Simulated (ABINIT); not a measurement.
# Beyond one shot: CuCl (R3m), part 2 of 3

Aim: iterate the self-energy on CuCl (R3m) and follow the gap from cycle to cycle.

ABINIT 10.8.3; LDA and many-body steps on it, plane waves. Known limits of the many-body steps: not at the basis limit; d shell near the gap, gap tends to lie low; coarse k mesh.

So far. Step 5 (evGW0, cycle 1): Against G0W0 in ABINIT (4×4×4 mesh, 49 bands, screening to 106.1 eV, Godby-Needs plasmon pole), the gap moves by +0.319 eV. This first cycle still uses the starting levels; it takes the full correction, at all points of the mesh, and its linearised value is 1.538 eV. Step 6 (evGW0, cycle 2): Against the cycle before, the gap moves by −0.078 eV.

In doubt: a PseudoDojo file used here is known to give poor structures and forces, which bears on pressures, cells, forces and phonons.

## Step 7: evGW0, cycle 3

Level of this step: evGW0 on LDA, plane waves, norm-conserving pseudopotentials (ABINIT).

Input file run.abi:

```
acell 3*1.0 Angstrom
rprim 
  1.917158992637 1.106872260478 3.068559507900
  -1.917158992637 1.106872260478 3.068559507900
  -0.000000000000 -2.213744520957 3.068559507900
ntypat 2
znucl 29 17
natom 2
typat 1 2
xred 
  0.987294000000 0.987294000000 0.987294000000
  0.245706000000 0.245706000000 0.245706000000
pp_dirpath "pseudos"
pseudos "Cu.upf, Cl.upf"
ecut 38
ngkpt 4 4 4
nshiftk 1
shiftk 0 0 0
kptopt 1
chksymbreak 0
istwfk *1
occopt 1
irdwfk 1
optdriver 4
nband 49
gwcalctyp 10
ecutsigx 38
symsigma 1
nkptgw 13
kptgw 
  0.0000000000 0.0000000000 0.0000000000
  0.2500000000 0.0000000000 0.0000000000
  0.5000000000 0.0000000000 0.0000000000
  0.2500000000 0.2500000000 0.0000000000
  0.5000000000 0.2500000000 0.0000000000
  -0.2500000000 0.2500000000 0.0000000000
  0.5000000000 0.5000000000 0.0000000000
  0.2500000000 0.2500000000 0.2500000000
  0.5000000000 0.2500000000 0.2500000000
  -0.2500000000 0.2500000000 0.2500000000
  0.5000000000 0.5000000000 0.2500000000
  -0.2500000000 0.5000000000 0.2500000000
  0.5000000000 0.5000000000 0.5000000000
bdgw 
  6 17
  6 17
  6 17
  6 17
  6 17
  6 17
  6 17
  6 17
  6 17
  6 17
  6 17
  6 17
  6 17
ecuteps 3.9
irdscr 1
ppmodel 1
irdqps 1
indata_prefix "in"
outdata_prefix "out"
tmpdata_prefix "tmp"
```

On the command line:

```
OMP_NUM_THREADS=1 mpirun -n 8 abinit run.abi > log
```

The program printed:

```text
.Version 10.8.3 of ABINIT. v10.8.2 released Aug 2026.

 Symmetries : space group R3 m (#160); Bravais hR (rhombohedral)
[... echo of the input left out ...]
== DATASET  1 ==================================================================
-   mpi_nproc: 8, omp_nthreads: 1 (-1 if OMP is not activated)

--- !DatasetInfo
iteration_state: {dtset: 1, }
dimensions: {natom: 2, nkpt: 13, mband: 49, nsppol: 1, nspinor: 1, nspden: 1, mpw: 2970, }
cutoff_energies: {ecut:  38.0, pawecutdg:  -1.0, }
[...]
.  kptgw no:  3; Maximum DeltaE = (  -0.002   0.000) for band index: 12
[...]
.  kptgw no: 12; Maximum DeltaE = (   0.001   0.000) for band index: 10
.  kptgw no: 13; Maximum DeltaE = (  -0.004   0.000) for band index: 11

== END DATASET(S) ==============================================================
================================================================================

 -outvars: echo values of variables after computation  --------
           etotal      0.0000000000E+00
            nband          49
             nkpt          13
          spgroup         160
 [... the other variables as echoed above ...]

 Calculation completed.
```

The job ended after 77 s (8 MPI ranks of Arm Neoverse N1, shared host; peak memory 2.1 GiB).

Numbers from this step:

- quasiparticle gap on the mesh: 1.781 eV
- gap of the density functional on the mesh: 0.3954 eV
- k of the valence top: 0, 0, 0
- k of the conduction bottom: 0, 0, 0
- least direct quasiparticle gap on the computed points: 1.781 eV

Against the cycle before, the gap moves by +0.002 eV.

## Step 8: Screening, 4×4×4 mesh, 49 bands, screening to 106.1 eV

This step: RPA screening on LDA, plane waves, norm-conserving pseudopotentials.

Input file run.abi:

```
acell 3*1.0 Angstrom
rprim 
  1.917158992637 1.106872260478 3.068559507900
  -1.917158992637 1.106872260478 3.068559507900
  -0.000000000000 -2.213744520957 3.068559507900
ntypat 2
znucl 29 17
natom 2
typat 1 2
xred 
  0.987294000000 0.987294000000 0.987294000000
  0.245706000000 0.245706000000 0.245706000000
pp_dirpath "pseudos"
pseudos "Cu.upf, Cl.upf"
ecut 38
ngkpt 4 4 4
nshiftk 1
shiftk 0 0 0
kptopt 1
chksymbreak 0
istwfk *1
occopt 1
irdwfk 1
optdriver 3
nband 49
ecuteps 3.9
inclvkb 2
awtr 1
symchi 1
gwcalctyp 10
mbpt_sciss 1.579 eV
nqptdm 1
qptdm 
  0 0 0
indata_prefix "in"
outdata_prefix "out"
tmpdata_prefix "tmp"
```

The program printed:

```text
.Version 10.8.3 of ABINIT. v10.8.2 released Aug 2026.

 Symmetries : space group R3 m (#160); Bravais hR (rhombohedral)
[... echo of the input left out ...]
== DATASET  1 ==================================================================
-   mpi_nproc: 8, omp_nthreads: 1 (-1 if OMP is not activated)

--- !DatasetInfo
iteration_state: {dtset: 1, }
dimensions: {natom: 2, nkpt: 13, mband: 49, nsppol: 1, nspinor: 1, nspden: 1, mpw: 2970, }
cutoff_energies: {ecut:  38.0, pawecutdg:  -1.0, }
electrons: {nelect:   2.60000000E+01, charge:   0.00000000E+00, occopt:   1.00000000E+00, tsmear:   1.00000000E-02, }

 SCREENING: Calculation of the susceptibility and dielectric matrices

 Based on a program developped by R.W. Godby, V. Olevano, G. Onida, and L. Reining.
 Incorporated in ABINIT by V. Olevano, G.-M. Rignanese, and M. Torrent.
.Using double precision arithmetic ; gwpc =  8

[... cell and pseudopotentials left out ...]
--------------------------------------------------------------------------------

 ==== K-mesh for the wavefunctions ====
 Number of points in the irreducible wedge :    13
[... list of points left out ...]
 Together with  6 symmetry operations and time-reversal symmetry
 yields    64 points in the full Brillouin Zone.

 ==== Q-mesh for the screening function ====
 Number of points in the irreducible wedge :    13
[... list of points left out ...]
 Together with  6 symmetry operations and time-reversal symmetry
 yields    64 points in the full Brillouin Zone.

 setmesh: FFT mesh size selected  =    27x   27x   27
          total number of points  =        19683

 vcoul_init : cutoff-mode = AUXILIARY_FUNCTION
 q-points for optical limit:   1
     1)      0.000010    0.000020    0.000030

 Dielectric matrix will be calculated only for some
 selected q points provided by the user through the input variables
 nqptdm and qptdm

- screening: taking advantage of time-reversal symmetry
- Maximum band index for partially occupied states nbvw = 13
- Remaining bands to be divided among processors   nbcw = 36
- Number of bands treated by each node ~4

 rdqps: reading QP wavefunctions of the previous step
        looking for file in_QPS
 file not found, 1st iteration initialized with KS eigenelements

 screening : performing a first self-consistency
 update of the energies in W by a scissor operator
 applying a scissor operator of [eV] :   1.579

 Number of electrons calculated from density =   26.0000; Expected =   26.0000
 average of density, n =  0.098613
 r_s =    1.3427
 omega_plasma =   30.2917 [eV]

 calculating chi0 at frequencies [eV] :
  1    0.000000E+00    0.000000E+00
  2    0.000000E+00    3.029167E+01

--------------------------------------------------------------------------------
  q-point number  1        q = ( 0.000000, 0.000000, 0.000000) [r.l.u.]
--------------------------------------------------------------------------------
[... chi0 elements left out ...]
 For q-point:  0.000010 0.000020 0.000030
  dielectric constant =   8.3074
  dielectric constant without local fields =   8.6242

  Average fulfillment of the sum rule on Im[epsilon] for q-point    1 :     32.01  [%]
[... wings left out ...]
== END DATASET(S) ==============================================================
================================================================================

 -outvars: echo values of variables after computation  --------
           etotal      0.0000000000E+00
            nband          49
             nkpt          13
          spgroup         160
 [... the other variables as echoed above ...]

 Calculation completed.
```

The job ended after 5.5 s (8 MPI ranks; peak memory 0.76 GiB).

This step gave:

* ε∞ with local fields, on this mesh, along the program's q direction: 8.307
* the same without local fields: 8.624
* plasma frequency: 30.29 eV
* plane waves in the screening matrix: 113

This screening uses the functional's bands under a rigid shift, the mean opening of the cycle before.

## Step 9: Screening, 4×4×4 mesh, 49 bands, screening to 106.1 eV

This step: RPA screening on LDA from quasiparticle energies, plane waves, norm-conserving pseudopotentials.

Changes to run.abi since step 8:

```diff
@@ -29,7 +29,18 @@
 symchi 1
+irdqps 1
 gwcalctyp 10
-mbpt_sciss 1.579 eV
-nqptdm 1
+nqptdm 12
 qptdm 
-  0 0 0
+  0.2500000000 0.0000000000 0.0000000000
+  0.5000000000 0.0000000000 0.0000000000
+  0.2500000000 0.2500000000 0.0000000000
+  0.5000000000 0.2500000000 0.0000000000
+  -0.2500000000 0.2500000000 0.0000000000
+  0.5000000000 0.5000000000 0.0000000000
+  0.2500000000 0.2500000000 0.2500000000
+  0.5000000000 0.2500000000 0.2500000000
+  -0.2500000000 0.2500000000 0.2500000000
+  0.5000000000 0.5000000000 0.2500000000
+  -0.2500000000 0.5000000000 0.2500000000
+  0.5000000000 0.5000000000 0.5000000000
 indata_prefix "in"
```

Input file mrgscr.stdin:

```
2
merged
q0_SCR
out_SCR
1
```

On the command line:

```
OMP_NUM_THREADS=1 mpirun -n 8 abinit run.abi > log; mrgscr < mrgscr.stdin
```

The program printed:

```text
.Version 10.8.3 of ABINIT. v10.8.2 released Aug 2026.

 Symmetries : space group R3 m (#160); Bravais hR (rhombohedral)
[... echo of the input left out ...]
== DATASET  1 ==================================================================
-   mpi_nproc: 8, omp_nthreads: 1 (-1 if OMP is not activated)

--- !DatasetInfo
iteration_state: {dtset: 1, }
dimensions: {natom: 2, nkpt: 13, mband: 49, nsppol: 1, nspinor: 1, nspden: 1, mpw: 2970, }
cutoff_energies: {ecut:  38.0, pawecutdg:  -1.0, }
[...]
q-point number  1        q = ( 0.250000, 0.000000, 0.000000) [r.l.u.]
--------------------------------------------------------------------------------
[... chi0 elements left out ...]
  Average fulfillment of the sum rule on Im[epsilon] for q-point    2 :     43.85  [%]

--------------------------------------------------------------------------------
  q-point number  2        q = ( 0.500000, 0.000000, 0.000000) [r.l.u.]
--------------------------------------------------------------------------------
[... chi0 elements left out ...]
  Average fulfillment of the sum rule on Im[epsilon] for q-point    3 :     38.41  [%]

 [... 10 further q-points ...]
```

Run time: 28 s. Hardware: 8 MPI ranks; peak memory 1.1 GiB.

This step gave:

| Item | Value |
| --- | --- |
| plasma frequency | 30.29 eV |
| plane waves in the screening matrix | 113 |

This screening reads the quasiparticle levels of the cycle before.

## Step 10: evGW, cycle 1

This step: evGW on LDA, plane waves, norm-conserving pseudopotentials.

Changes to run.abi since step 9:

```diff
@@ -23,12 +23,10 @@
 irdwfk 1
-optdriver 3
+optdriver 4
 nband 49
-ecuteps 3.9
-inclvkb 2
-awtr 1
-symchi 1
-irdqps 1
 gwcalctyp 10
-nqptdm 12
-qptdm 
+ecutsigx 38
+symsigma 1
+nkptgw 13
+kptgw 
+  0.0000000000 0.0000000000 0.0000000000
   0.2500000000 0.0000000000 0.0000000000
@@ -45,2 +43,20 @@
   0.5000000000 0.5000000000 0.5000000000
+bdgw 
+  6 17
+  6 17
+  6 17
+  6 17
+  6 17
+  6 17
+  6 17
+  6 17
+  6 17
+  6 17
+  6 17
+  6 17
+  6 17
+ecuteps 3.9
+irdscr 1
+ppmodel 1
+irdqps 1
 indata_prefix "in"
```

On the command line:

```
OMP_NUM_THREADS=1 mpirun -n 8 abinit run.abi > log
```

The program printed:

```text
.Version 10.8.3 of ABINIT. v10.8.2 released Aug 2026.

 Symmetries : space group R3 m (#160); Bravais hR (rhombohedral)
[... echo of the input left out ...]
== DATASET  1 ==================================================================
-   mpi_nproc: 8, omp_nthreads: 1 (-1 if OMP is not activated)

--- !DatasetInfo
iteration_state: {dtset: 1, }
dimensions: {natom: 2, nkpt: 13, mband: 49, nsppol: 1, nspinor: 1, nspden: 1, mpw: 2970, }
cutoff_energies: {ecut:  38.0, pawecutdg:  -1.0, }
[...]
.  kptgw no:  3; Maximum DeltaE = (   0.226  -0.001) for band index:  4
[...]
.  kptgw no: 12; Maximum DeltaE = (   0.241  -0.000) for band index:  5
.  kptgw no: 13; Maximum DeltaE = (   0.239   0.000) for band index:  4

== END DATASET(S) ==============================================================
================================================================================

 -outvars: echo values of variables after computation  --------
           etotal      0.0000000000E+00
            nband          49
             nkpt          13
          spgroup         160
 [... the other variables as echoed above ...]

 Calculation completed.
```

Wall time 75 s (8 MPI ranks); peak memory 2.1 GiB.

Numbers from this step:

- quasiparticle gap on the mesh: 2.321 eV
- gap of the density functional on the mesh: 0.3954 eV
- k of the valence top: 0, 0, 0
- k of the conduction bottom: 0, 0, 0
- least direct quasiparticle gap on the computed points: 2.321 eV

Against G0W0 in ABINIT (4×4×4 mesh, 49 bands, screening to 106.1 eV, Godby-Needs plasmon pole), the gap moves by +0.783 eV.

## Step 11: Screening, 4×4×4 mesh, 49 bands, screening to 106.1 eV

This step: RPA screening on LDA, plane waves, norm-conserving pseudopotentials.

Input file run.abi:

```
acell 3*1.0 Angstrom
rprim 
  1.917158992637 1.106872260478 3.068559507900
  -1.917158992637 1.106872260478 3.068559507900
  -0.000000000000 -2.213744520957 3.068559507900
ntypat 2
znucl 29 17
natom 2
typat 1 2
xred 
  0.987294000000 0.987294000000 0.987294000000
  0.245706000000 0.245706000000 0.245706000000
pp_dirpath "pseudos"
pseudos "Cu.upf, Cl.upf"
ecut 38
ngkpt 4 4 4
nshiftk 1
shiftk 0 0 0
kptopt 1
chksymbreak 0
istwfk *1
occopt 1
irdwfk 1
optdriver 3
nband 49
ecuteps 3.9
inclvkb 2
awtr 1
symchi 1
gwcalctyp 10
mbpt_sciss 2.172 eV
nqptdm 1
qptdm 
  0 0 0
indata_prefix "in"
outdata_prefix "out"
tmpdata_prefix "tmp"
```

The program printed:

```text
.Version 10.8.3 of ABINIT. v10.8.2 released Aug 2026.

 Symmetries : space group R3 m (#160); Bravais hR (rhombohedral)
[... echo of the input left out ...]
== DATASET  1 ==================================================================
-   mpi_nproc: 8, omp_nthreads: 1 (-1 if OMP is not activated)

--- !DatasetInfo
iteration_state: {dtset: 1, }
dimensions: {natom: 2, nkpt: 13, mband: 49, nsppol: 1, nspinor: 1, nspden: 1, mpw: 2970, }
cutoff_energies: {ecut:  38.0, pawecutdg:  -1.0, }
[...]
[... chi0 elements left out ...]
 For q-point:  0.000010 0.000020 0.000030
  dielectric constant =   7.1493
  dielectric constant without local fields =   7.4494

  Average fulfillment of the sum rule on Im[epsilon] for q-point    1 :     32.67  [%]
[... wings left out ...]
== END DATASET(S) ==============================================================
================================================================================

 -outvars: echo values of variables after computation  --------
           etotal      0.0000000000E+00
            nband          49
             nkpt          13
          spgroup         160
 [... the other variables as echoed above ...]

 Calculation completed.
```

It took 5.4 s on 8 MPI ranks; peak memory 0.76 GiB; 42 s of CPU time.

This step gave:

- ε∞ with local fields, on this mesh, along the program's q direction: 7.149
- the same without local fields: 7.449
- plasma frequency: 30.29 eV
- plane waves in the screening matrix: 113

This screening uses the functional's bands under a rigid shift, the mean opening of the cycle before.

## Step 12: Screening, 4×4×4 mesh, 49 bands, screening to 106.1 eV

This step: RPA screening on LDA from quasiparticle energies, plane waves, norm-conserving pseudopotentials.

Changes to run.abi since step 11:

```diff
@@ -29,7 +29,18 @@
 symchi 1
+irdqps 1
 gwcalctyp 10
-mbpt_sciss 2.172 eV
-nqptdm 1
+nqptdm 12
 qptdm 
-  0 0 0
+  0.2500000000 0.0000000000 0.0000000000
+  0.5000000000 0.0000000000 0.0000000000
+  0.2500000000 0.2500000000 0.0000000000
+  0.5000000000 0.2500000000 0.0000000000
+  -0.2500000000 0.2500000000 0.0000000000
+  0.5000000000 0.5000000000 0.0000000000
+  0.2500000000 0.2500000000 0.2500000000
+  0.5000000000 0.2500000000 0.2500000000
+  -0.2500000000 0.2500000000 0.2500000000
+  0.5000000000 0.5000000000 0.2500000000
+  -0.2500000000 0.5000000000 0.2500000000
+  0.5000000000 0.5000000000 0.5000000000
 indata_prefix "in"
```

mrgscr.stdin is that of step 9.

On the command line:

```
OMP_NUM_THREADS=1 mpirun -n 8 abinit run.abi > log; mrgscr < mrgscr.stdin
```

The program printed:

```text
.Version 10.8.3 of ABINIT. v10.8.2 released Aug 2026.

 Symmetries : space group R3 m (#160); Bravais hR (rhombohedral)
[... echo of the input left out ...]
== DATASET  1 ==================================================================
-   mpi_nproc: 8, omp_nthreads: 1 (-1 if OMP is not activated)

--- !DatasetInfo
iteration_state: {dtset: 1, }
dimensions: {natom: 2, nkpt: 13, mband: 49, nsppol: 1, nspinor: 1, nspden: 1, mpw: 2970, }
cutoff_energies: {ecut:  38.0, pawecutdg:  -1.0, }
[...]
q-point number  1        q = ( 0.250000, 0.000000, 0.000000) [r.l.u.]
--------------------------------------------------------------------------------
[... chi0 elements left out ...]
  Average fulfillment of the sum rule on Im[epsilon] for q-point    2 :     45.11  [%]

--------------------------------------------------------------------------------
  q-point number  2        q = ( 0.500000, 0.000000, 0.000000) [r.l.u.]
--------------------------------------------------------------------------------
[... chi0 elements left out ...]
  Average fulfillment of the sum rule on Im[epsilon] for q-point    3 :     39.19  [%]

 [... 10 further q-points ...]
```

The job ended after 25 s (8 MPI ranks; peak memory 1.1 GiB; 3.4 min of CPU time).

This step gave:

```
plasma frequency                    : 30.29 eV
plane waves in the screening matrix : 113
```

This screening reads the quasiparticle levels of the cycle before.

## Step 13: evGW, cycle 2

This step: evGW on LDA, plane waves, norm-conserving pseudopotentials.

Changes to run.abi since step 12:

```diff
@@ -23,12 +23,10 @@
 irdwfk 1
-optdriver 3
+optdriver 4
 nband 49
-ecuteps 3.9
-inclvkb 2
-awtr 1
-symchi 1
-irdqps 1
 gwcalctyp 10
-nqptdm 12
-qptdm 
+ecutsigx 38
+symsigma 1
+nkptgw 13
+kptgw 
+  0.0000000000 0.0000000000 0.0000000000
   0.2500000000 0.0000000000 0.0000000000
@@ -45,2 +43,20 @@
   0.5000000000 0.5000000000 0.5000000000
+bdgw 
+  6 17
+  6 17
+  6 17
+  6 17
+  6 17
+  6 17
+  6 17
+  6 17
+  6 17
+  6 17
+  6 17
+  6 17
+  6 17
+ecuteps 3.9
+irdscr 1
+ppmodel 1
+irdqps 1
 indata_prefix "in"
```

On the command line:

```
OMP_NUM_THREADS=1 mpirun -n 8 abinit run.abi > log
```

The program printed:

```text
.Version 10.8.3 of ABINIT. v10.8.2 released Aug 2026.

 Symmetries : space group R3 m (#160); Bravais hR (rhombohedral)
[... echo of the input left out ...]
== DATASET  1 ==================================================================
-   mpi_nproc: 8, omp_nthreads: 1 (-1 if OMP is not activated)

--- !DatasetInfo
iteration_state: {dtset: 1, }
dimensions: {natom: 2, nkpt: 13, mband: 49, nsppol: 1, nspinor: 1, nspden: 1, mpw: 2970, }
cutoff_energies: {ecut:  38.0, pawecutdg:  -1.0, }
[...]
.  kptgw no:  3; Maximum DeltaE = (   0.043  -0.000) for band index:  5
[...]
.  kptgw no: 12; Maximum DeltaE = (   0.044  -0.006) for band index:  5
.  kptgw no: 13; Maximum DeltaE = (   0.039   0.000) for band index:  4

== END DATASET(S) ==============================================================
================================================================================

 -outvars: echo values of variables after computation  --------
           etotal      0.0000000000E+00
            nband          49
             nkpt          13
          spgroup         160
 [... the other variables as echoed above ...]

 Calculation completed.
```

Wall time 74 s (8 MPI ranks); peak memory 2.1 GiB.

This step gave:

```yaml
quasiparticle_gap_on_the_mesh: 2.455 eV
gap_of_the_density_functional_on_the_mesh: 0.3954 eV
k_of_the_valence_top: 0, 0, 0
k_of_the_conduction_bottom: 0, 0, 0
least_direct_quasiparticle_gap_on_the_computed_points: 2.455 eV
```

Against the cycle before, the gap moves by +0.134 eV.

(Continued in part 3 of 3.)

[Paths, hosts, dates, memory and timing lines, banners, echoed tables and standing remarks are left out of the program output.]

[Logs are printed without paths, hosts, clocks, repeated set-up lines and the standing remarks that a program may print on its own settings, such as how far it seeks lower states.]

[Runs of the session that timed out or met a known fault of the program may be left out.]

[Hosts, paths, dates, database ids (printed as entryN), source tags and the programs' standing remarks are cut or masked in the printed files.]

[G0W0 gaps are taken among the corrected bands and points alone; a level outside them can change the order at an edge.]

[Where the unnamed code stands beside ABINIT at settings called matched, ABINIT's density can come from a denser mesh and the files from another edition; pairs whose starting gaps differed by over 0.03 eV were left out, so agreement reads better than it is.]
